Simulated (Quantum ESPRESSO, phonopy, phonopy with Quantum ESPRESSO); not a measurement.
# Grüneisen parameters and expansion of CaF2 (Fm-3m), part 2 of 3

Which modes of CaF2 drive its thermal expansion?

What experiment has found for this phase:
- heat capacity C_P per formula unit 68.7 J/mol/K near room temperature (given in “High-Throughput Prediction of Finite-Temperature Properties using the Quasi-Harmonic Approximation”, 2016, arXiv:1603.06924)

Quantum ESPRESSO 7.5; DFT LDA, scalar-relativistic, plane waves, GBRV ultrasoft pseudopotentials.

So far. Step 12 (Phonons, V/V0 1.015): No mode is imaginary beyond numerical noise along the path. The highest zone-centre mode (no LO–TO term) moved by -2.4 % for a volume change of +1.5 %. Step 12 (Phonons, V/V0 1.015): The time given is that of the 2 pw.x runs on displaced cells behind this step.

## Step 13: Self-consistent run, V/V0 0.985

This step: DFT LDA, scalar-relativistic, plane waves, GBRV ultrasoft pseudopotentials (Quantum ESPRESSO 7.5).

System of this step: CaF2. The structure is cubic, space group Fm-3m (No. 225). Conventional cell: a = 5.299 Å, b = 5.299 Å, c = 5.299 Å, α = 90.00°, β = 90.00°, γ = 90.00°. Nearest to Ca lie 8 F at 2.29 Å. Nearest to F lie 4 Ca at 2.29 Å. Farther neighbours and most contacts between anions are not listed.

scf.in

```
&control
   calculation = 'scf'
   prefix = 'x'
   outdir = './tmp'
   pseudo_dir = './pseudo'
   tprnfor = .true.
   tstress = .true.
/
&system
   ibrav = 0
   nat = 3
   ntyp = 2
   ecutwfc = 45.0
   ecutrho = 270.0
   occupations = 'fixed'
   nbnd = 14
/
&electrons
   conv_thr = 1.0d-12
   mixing_beta = 0.7
   electron_maxstep = 100
/
ATOMIC_SPECIES
 Ca     40.0780  Ca.upf
 F      18.9984  F.upf
CELL_PARAMETERS angstrom
     0.000000000    2.649648062    2.649648062
     2.649648062    0.000000000    2.649648062
     2.649648062    2.649648062    0.000000000
ATOMIC_POSITIONS crystal
 Ca     0.000000000   0.000000000   0.000000000
 F      0.250000000   0.250000000   0.250000000
 F      0.750000000   0.750000000   0.750000000
K_POINTS automatic
 8 8 8 0 0 0
```

The run is started by

```sh
> OMP_NUM_THREADS=1 mpirun -n 8 pw.x -nk 8 -in scf.in > scf.out
```

The job ended after 4.8 s (8 MPI ranks of Intel Xeon at 2.70GHz, shared host; 35 s of CPU time).

The run ends at a pressure of 1.58 GPa.

## Step 14: Born charges and dielectric tensor

ph.in

```
phonons
&inputph
   prefix = 'x'
   outdir = './tmp'
   fildyn = 'x.dyn'
   tr2_ph = 1.0d-18
   epsil = .true.
/
0.000000000 0.000000000 0.000000000
```

scf.in is that of step 13.

The run is started by

```sh
> OMP_NUM_THREADS=1 mpirun -n 8 ph.x -nk 8 -in ph.in > ph.out
```

Run time: 46 s. Hardware: 8 MPI ranks.

ε∞:

```
2.37 0.00 0.00
0.00 2.37 0.00
0.00 0.00 2.37
```

The Born charges sum to zero within 0.0011 e; the rest is removed before use. Acoustic frequencies in this log differ from zero by the error of the sum rule, which ph.x does not impose.

## Step 15: A displaced supercell

System of this step: CaF2. It takes space group Imm2 (No. 44, orthorhombic). Conventional cell: a = 7.494 Å, b = 10.599 Å, c = 7.494 Å, α = 90.00°, β = 90.00°, γ = 90.00°. Nearest to Ca lie 8 F at 2.28 to 2.31 Å. Nearest to Ca lie 8 F at 2.29 Å. Ca has 8 F at 2.29 Å nearest. Nearest to F lie 4 Ca at 2.28 to 2.29 Å. Farther neighbours and most contacts between anions are not listed.

disp-00001.in

```
&control
   calculation = 'scf'
   prefix = 'x'
   outdir = './tmp'
   pseudo_dir = './pseudo'
   tprnfor = .true.
   disk_io = 'none'
/
&system
   ibrav = 0
   nat = 24
   ntyp = 2
   ecutwfc = 45.0
   ecutrho = 270.0
   occupations = 'fixed'
   nbnd = 98
/
&electrons
   conv_thr = 1.0d-11
   mixing_beta = 0.7
   electron_maxstep = 100
/
ATOMIC_SPECIES
 Ca     40.0780  Ca.upf
 F      18.9984  F.upf
CELL_PARAMETERS angstrom
     0.000000000    5.299296124    5.299296124
     5.299296124    0.000000000    5.299296124
     5.299296124    5.299296124    0.000000000
ATOMIC_POSITIONS crystal
 Ca     0.002668682   0.000000000   0.000000000
 Ca     0.500000000   0.000000000   0.000000000
 Ca     0.000000000   0.500000000   0.000000000
 Ca     0.500000000   0.500000000   0.000000000
 Ca     0.000000000   0.000000000   0.500000000
 Ca     0.500000000   0.000000000   0.500000000
 Ca     0.000000000   0.500000000   0.500000000
 Ca     0.500000000   0.500000000   0.500000000
 F      0.125000000   0.125000000   0.125000000
 F      0.625000000   0.125000000   0.125000000
 F      0.125000000   0.625000000   0.125000000
 F      0.625000000   0.625000000   0.125000000
 F      0.125000000   0.125000000   0.625000000
 F      0.625000000   0.125000000   0.625000000
 F      0.125000000   0.625000000   0.625000000
 F      0.625000000   0.625000000   0.625000000
 F      0.375000000   0.375000000   0.375000000
 F      0.875000000   0.375000000   0.375000000
 F      0.375000000   0.875000000   0.375000000
 F      0.875000000   0.875000000   0.375000000
 F      0.375000000   0.375000000   0.875000000
 F      0.875000000   0.375000000   0.875000000
 F      0.375000000   0.875000000   0.875000000
 F      0.875000000   0.875000000   0.875000000
K_POINTS automatic
 3 3 3 0 0 0
```

The run is started by

```sh
> OMP_NUM_THREADS=1 mpirun -n 4 pw.x -nk 4 -in disp-00001.in > disp-00001.out
```

Run time: 2 min. Hardware: 4 MPI ranks.

## Step 16: Phonons, V/V0 0.985

This step: DFT LDA, scalar-relativistic, plane waves, GBRV ultrasoft pseudopotentials (phonopy with Quantum ESPRESSO 4.10.0 / 7.5).

Run time: 2.7 min. Hardware: 8 threads.

Phonopy, LO-TO term from ph.x's tensors. Phonon branches along the path, in cm⁻¹:

| point | branch 1 | branch 2 | branch 3 | branch 4 | branch 5 | branch 6 | branch 7 | branch 8 | branch 9 |
| --- | --- | --- | --- | --- | --- | --- | --- | --- | --- |
| Γ | 0 | 0 | 0 | 290 | 290 | 348 | 348 | 348 | 496 |
| halfway | 120 | 120 | 216 | 260 | 260 | 276 | 359 | 359 | 469 |
| X | 168 | 201 | 201 | 210 | 210 | 341 | 361 | 361 | 413 |
| halfway | 172 | 199 | 216 | 218 | 219 | 332 | 359 | 359 | 408 |
| U | 183 | 192 | 232 | 237 | 256 | 311 | 352 | 355 | 397 |
| jump to K | 183 | 192 | 232 | 237 | 256 | 311 | 352 | 355 | 397 |
| halfway | 132 | 134 | 211 | 258 | 307 | 312 | 327 | 355 | 441 |
| Γ | 0 | 0 | 0 | 290 | 290 | 348 | 348 | 348 | 496 |
| halfway | 107 | 107 | 182 | 292 | 292 | 334 | 334 | 336 | 454 |
| L | 147 | 147 | 288 | 302 | 302 | 314 | 314 | 357 | 358 |
| halfway | 173 | 198 | 228 | 257 | 305 | 312 | 313 | 369 | 378 |
| W | 188 | 199 | 218 | 262 | 262 | 311 | 311 | 384 | 384 |
| halfway | 176 | 207 | 210 | 222 | 238 | 324 | 347 | 367 | 404 |
| X | 168 | 201 | 201 | 210 | 210 | 341 | 361 | 361 | 413 |

No mode is imaginary beyond numerical noise along the path. The highest zone-centre mode (no LO–TO term) moved by +2.5 % for a volume change of -1.5 %.

The time given is that of the 2 pw.x runs on displaced cells behind this step.

## Step 17: Ground state at this cell, V/V0 1.03

This step: DFT LDA, scalar-relativistic, plane waves, GBRV ultrasoft pseudopotentials (Quantum ESPRESSO 7.5).

System of this step: CaF2. The structure is cubic, space group Fm-3m (No. 225). The conventional cell has a = 5.379 Å, b = 5.379 Å, c = 5.379 Å, α = 90.00°, β = 90.00°, γ = 90.00°. Nearest to Ca lie 8 F at 2.33 Å. Nearest to F lie 4 Ca at 2.33 Å. Farther neighbours and most contacts between anions are not listed.

scf.in, as its differences from that of step 14:

```diff
@@ -26,5 +26,5 @@
 CELL_PARAMETERS angstrom
-     0.000000000    2.649648062    2.649648062
-     2.649648062    0.000000000    2.649648062
-     2.649648062    2.649648062    0.000000000
+     0.000000000    2.689398702    2.689398702
+     2.689398702    0.000000000    2.689398702
+     2.689398702    2.689398702    0.000000000
 ATOMIC_POSITIONS crystal
```

The run is started by

```sh
> OMP_NUM_THREADS=1 mpirun -n 8 pw.x -nk 8 -in scf.in > scf.out
```

Elapsed: 4.9 s, on 8 MPI ranks.

The run ends at a pressure of -2.82 GPa.

## Step 18: Zone-centre response

ph.in is that of step 14.

scf.in is that of step 17.

The run is started by

```sh
> OMP_NUM_THREADS=1 mpirun -n 8 ph.x -nk 8 -in ph.in > ph.out
```

Wall time 59 s (8 MPI ranks).

ε∞:

```
2.34 0.00 0.00
0.00 2.34 0.00
0.00 0.00 2.34
```

The Born charges sum to zero within 0.0011 e; the rest is removed before use. Acoustic frequencies in this log differ from zero by the error of the sum rule, which ph.x does not impose.

## Step 19: Forces on a displaced cell

System of this step: CaF2. Symmetry: Imm2, No. 44, orthorhombic system. Conventional cell: a = 7.607 Å, b = 10.758 Å, c = 7.607 Å, α = 90.00°, β = 90.00°, γ = 90.00°. Nearest to Ca lie 8 F at 2.31 to 2.35 Å. Nearest to Ca lie 8 F at 2.33 Å. Ca has 8 F at 2.33 Å nearest. Nearest to F lie 4 Ca at 2.31 to 2.33 Å. Farther neighbours and most contacts between anions are not listed.

disp-00001.in, as its differences from that of step 15:

```diff
@@ -26,7 +26,7 @@
 CELL_PARAMETERS angstrom
-     0.000000000    5.299296124    5.299296124
-     5.299296124    0.000000000    5.299296124
-     5.299296124    5.299296124    0.000000000
+     0.000000000    5.378797404    5.378797404
+     5.378797404    0.000000000    5.378797404
+     5.378797404    5.378797404    0.000000000
 ATOMIC_POSITIONS crystal
- Ca     0.002668682   0.000000000   0.000000000
+ Ca     0.002629237   0.000000000   0.000000000
  Ca     0.500000000   0.000000000   0.000000000
```

The run is started by

```sh
> OMP_NUM_THREADS=1 mpirun -n 4 pw.x -nk 4 -in disp-00001.in > disp-00001.out
```

The job ended after 1.8 min (4 MPI ranks; 7.3 min of CPU time).

## Step 20: Phonons, V/V0 1.03

This step: DFT LDA, scalar-relativistic, plane waves, GBRV ultrasoft pseudopotentials (phonopy with Quantum ESPRESSO 4.10.0 / 7.5).

The job ended after 2.7 min (8 threads; 18 min of CPU time).

No mode is imaginary beyond numerical noise along the path. The highest zone-centre mode (no LO–TO term) moved by -4.8 % for a volume change of +3.0 %.

The time given is that of the 2 pw.x runs on displaced cells behind this step.

## Step 21: Self-consistent run, V/V0 0.97

This step: DFT LDA, scalar-relativistic, plane waves, GBRV ultrasoft pseudopotentials (Quantum ESPRESSO 7.5).

System of this step: CaF2. It takes space group Fm-3m (No. 225, cubic). The conventional cell has a = 5.272 Å, b = 5.272 Å, c = 5.272 Å, α = 90.00°, β = 90.00°, γ = 90.00°. Nearest to Ca lie 8 F at 2.28 Å. Nearest to F lie 4 Ca at 2.28 Å. Farther neighbours and most contacts between anions are not listed.

scf.in, as its differences from that of step 18:

```diff
@@ -26,5 +26,5 @@
 CELL_PARAMETERS angstrom
-     0.000000000    2.689398702    2.689398702
-     2.689398702    0.000000000    2.689398702
-     2.689398702    2.689398702    0.000000000
+     0.000000000    2.636129214    2.636129214
+     2.636129214    0.000000000    2.636129214
+     2.636129214    2.636129214    0.000000000
 ATOMIC_POSITIONS crystal
```

The run is started by

```sh
> OMP_NUM_THREADS=1 mpirun -n 8 pw.x -nk 8 -in scf.in > scf.out
```

Wall time 3.7 s (8 MPI ranks); 26 s of CPU time.

The run ends at a pressure of 3.31 GPa.

## Step 22: Zone-centre response

ph.in is that of step 18.

scf.in is that of step 21.

The run is started by

```sh
> OMP_NUM_THREADS=1 mpirun -n 8 ph.x -nk 8 -in ph.in > ph.out
```

It took 41 s on 8 MPI ranks; 5.4 min of CPU time.

ε∞:

```
2.38 0.00 0.00
0.00 2.38 0.00
0.00 0.00 2.38
```

The Born charges sum to zero within 0.0011 e; the rest is removed before use. Acoustic frequencies in this log differ from zero by the error of the sum rule, which ph.x does not impose.

## Step 23: A displaced supercell

System of this step: CaF2. The structure is orthorhombic, space group Imm2 (No. 44). The conventional cell has a = 7.456 Å, b = 10.545 Å, c = 7.456 Å, α = 90.00°, β = 90.00°, γ = 90.00°. Nearest to Ca lie 8 F at 2.27 to 2.30 Å. Ca has 8 F at 2.28 Å nearest. Nearest to Ca lie 8 F at 2.28 Å. Nearest to F lie 4 Ca at 2.27 to 2.28 Å. Farther neighbours and most contacts between anions are not listed.

disp-00001.in, as its differences from that of step 19:

```diff
@@ -26,7 +26,7 @@
 CELL_PARAMETERS angstrom
-     0.000000000    5.378797404    5.378797404
-     5.378797404    0.000000000    5.378797404
-     5.378797404    5.378797404    0.000000000
+     0.000000000    5.272258429    5.272258429
+     5.272258429    0.000000000    5.272258429
+     5.272258429    5.272258429    0.000000000
 ATOMIC_POSITIONS crystal
- Ca     0.002629237   0.000000000   0.000000000
+ Ca     0.002682368   0.000000000   0.000000000
  Ca     0.500000000   0.000000000   0.000000000
```

The run is started by

```sh
> OMP_NUM_THREADS=1 mpirun -n 4 pw.x -nk 4 -in disp-00001.in > disp-00001.out
```

Wall time 99 s (4 MPI ranks).

## Step 24: Phonons, V/V0 0.97

This step: DFT LDA, scalar-relativistic, plane waves, GBRV ultrasoft pseudopotentials (phonopy with Quantum ESPRESSO 4.10.0 / 7.5).

Wall time 2.4 min (8 threads); 16 min of CPU time.

No mode is imaginary beyond numerical noise along the path. The highest zone-centre mode (no LO–TO term) moved by +5.1 % for a volume change of -3.0 %.

The time given is that of the 2 pw.x runs on displaced cells behind this step.

## Step 25: Self-consistent run, V/V0 1.05

This step: DFT LDA, scalar-relativistic, plane waves, GBRV ultrasoft pseudopotentials (Quantum ESPRESSO 7.5).

System of this step: CaF2. Symmetry: Fm-3m, No. 225, cubic system. Conventional cell: a = 5.413 Å, b = 5.413 Å, c = 5.413 Å, α = 90.00°, β = 90.00°, γ = 90.00°. Nearest to Ca lie 8 F at 2.34 Å. Nearest to F lie 4 Ca at 2.34 Å. Farther neighbours and most contacts between anions are not listed.

scf.in, as its differences from that of step 22:

```diff
@@ -26,5 +26,5 @@
 CELL_PARAMETERS angstrom
-     0.000000000    2.636129214    2.636129214
-     2.636129214    0.000000000    2.636129214
-     2.636129214    2.636129214    0.000000000
+     0.000000000    2.706694346    2.706694346
+     2.706694346    0.000000000    2.706694346
+     2.706694346    2.706694346    0.000000000
 ATOMIC_POSITIONS crystal
```

The run is started by

```sh
> OMP_NUM_THREADS=1 mpirun -n 8 pw.x -nk 8 -in scf.in > scf.out
```

The job ended after 4.7 s (8 MPI ranks).

The run ends at a pressure of -4.44 GPa.

## Step 26: Zone-centre response

ph.in is that of step 22.

scf.in is that of step 25.

The run is started by

```sh
> OMP_NUM_THREADS=1 mpirun -n 8 ph.x -nk 8 -in ph.in > ph.out
```

Elapsed: 47 s, on 8 MPI ranks.

The Born charges sum to zero within 0.0011 e; the rest is removed before use. Acoustic frequencies in this log differ from zero by the error of the sum rule, which ph.x does not impose.

## Step 27: Forces on a displaced cell

System of this step: CaF2. Symmetry: Imm2, No. 44, orthorhombic system. The conventional cell has a = 7.656 Å, b = 10.827 Å, c = 7.656 Å, α = 90.00°, β = 90.00°, γ = 90.00°. Nearest to Ca lie 8 F at 2.33 to 2.36 Å. Nearest to Ca lie 8 F at 2.34 Å. F has 4 Ca at 2.33 to 2.34 Å nearest. Farther neighbours and most contacts between anions are not listed.

disp-00001.in, as its differences from that of step 23:

```diff
@@ -26,7 +26,7 @@
 CELL_PARAMETERS angstrom
-     0.000000000    5.272258429    5.272258429
-     5.272258429    0.000000000    5.272258429
-     5.272258429    5.272258429    0.000000000
+     0.000000000    5.413388692    5.413388692
+     5.413388692    0.000000000    5.413388692
+     5.413388692    5.413388692    0.000000000
 ATOMIC_POSITIONS crystal
- Ca     0.002682368   0.000000000   0.000000000
+ Ca     0.002612437   0.000000000   0.000000000
  Ca     0.500000000   0.000000000   0.000000000
```

The run is started by

```sh
> OMP_NUM_THREADS=1 mpirun -n 4 pw.x -nk 4 -in disp-00001.in > disp-00001.out
```

The job ended after 1.9 min (4 MPI ranks; 7.7 min of CPU time).

## Step 28: Lattice dynamics at this volume, V/V0 1.05

This step: DFT LDA, scalar-relativistic, plane waves, GBRV ultrasoft pseudopotentials (phonopy with Quantum ESPRESSO 4.10.0 / 7.5).

Wall time 2.8 min (8 threads).

No mode is imaginary beyond numerical noise along the path. The highest zone-centre mode (no LO–TO term) moved by -7.8 % for a volume change of +5.0 %.

The time given is that of the 2 pw.x runs on displaced cells behind this step.

## Step 29: Mode Grüneisen parameters

This step: DFT LDA, scalar-relativistic, plane waves, GBRV ultrasoft pseudopotentials (phonopy 4.10.0).

Numbers from this step:

```yaml
share_of_modes_with_a_negative_grueneisen_parameter: 0
```

Mean Grüneisen, by row:

| T (K) | heat-capacity-weighted mean | root mean square |
| --- | --- | --- |
| 50 | 1.448 | 1.586 |
| 100 | 1.686 | 1.79 |
| 200 | 1.731 | 1.816 |
| 300 | 1.734 | 1.814 |
| 500 | 1.733 | 1.812 |
| 800 | 1.733 | 1.811 |

(Continued in part 3 of 3.)

[Logs are printed without paths, hosts, clocks, repeated set-up lines and the standing remarks that a program may print on its own settings, such as how far it seeks lower states.]

[Hosts, paths, dates, database ids (printed as entryN), source tags and the programs' standing remarks are cut or masked in the printed files.]

[A step with changed settings may run another functional than the one named; its input shows which.]

[Of the runs on displaced cells, only some may be shown.]
